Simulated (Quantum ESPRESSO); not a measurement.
# Calculated records

**CO2 (Cmce): Raman and infrared activity**

Symmetry: Cmce, No. 64, orthorhombic system. Conventional cell: a = 5.132 Å, b = 4.639 Å, c = 6.192 Å, α = 90.00°, β = 90.00°, γ = 90.00°. Nearest to C lie 2 O at 1.16 Å. Nearest to O lie 1 C at 1.16 Å. Farther neighbours and most contacts between anions are not listed.

- method: DFT LDA, scalar-relativistic, plane waves, PseudoDojo norm-conserving pseudopotentials
- program: Quantum ESPRESSO 8.0 development, patched
- settings of one run: cutoff 84 Ry, 8×8×4 k-mesh, fixed occupations, response threshold 1.00e-18, field response on, Raman on, q point (0, 0, 0)
- notes: These are harmonic frequencies at zero temperature: anharmonic shifts and linewidths and thermal expansion are left out. The structure comes from a database and need not be the phase that is stable at ambient conditions.
- space group after relaxation: Cmce
- volume per atom: 12.3 Å³
- gap on the k-mesh: 6.52 eV
- highest optical zone-centre mode (no LO-TO term): 2395 cm⁻¹
- lowest optical zone-centre mode: 66.5 cm⁻¹
- highest mode moved by the LO-TO term: 2429 cm⁻¹
- mean high-frequency dielectric constant: 2.20
- largest Born charge in size (third of the trace): 1.54 e
- mean static dielectric constant: 2.52
- imaginary optical modes at the zone centre (no q mesh in this session): none

The largest Raman activity of CO2 (Cmce) lies at 1352 cm⁻¹ and the strongest infrared line at 2395 cm⁻¹ (transverse modes). At the LDA level the optical modes of CO2 (Cmce) at the zone centre (no LO-TO term) run from 67 to 2395 cm⁻¹.

Wall times in the study that this comes from, which may hold more runs than are used here (LDA, CO2, 6 atoms), on shared hosts:

| program | run | k-mesh | cutoff | hardware | runs | wall time |
| --- | --- | --- | --- | --- | --- | --- |
| Quantum ESPRESSO's pw.x | SCF | 6×6×4 | 84 Ry | 4 MPI ranks of Arm Neoverse V2 | 1 | 21 s |
| Quantum ESPRESSO's pw.x | cell relaxation | 6×6×4 | 101 Ry | 4 MPI ranks of Arm Neoverse V2 | 1 | 12 min |
| Quantum ESPRESSO's pw.x | SCF | 8×8×4 | 84 Ry | 4 MPI ranks of Arm Neoverse V2 | 1 | 38 s |
| Quantum ESPRESSO's ph.x | phonons by linear response | 8×8×4 | 84 Ry | 4 MPI ranks of Arm Neoverse V2 | 1 | 53 min |
| Quantum ESPRESSO's dynmat.x | zone-centre modes, IR and Raman | 8×8×4 | 84 Ry | 1 thread of Arm Neoverse V2 | 5 | 0.46 to 0.49 s each |
| Quantum ESPRESSO's dynmat.x | zone-centre modes, IR and Raman (altered settings) | 8×8×4 | 84 Ry | 1 thread of Arm Neoverse V2 | 1 | 0.47 s |

Each time is that of one step. Some steps read the files of earlier runs, which need not all be listed here.

[Hosts, paths, dates, database ids (printed as entryN), source tags and the programs' standing remarks are cut or masked in the printed files.]
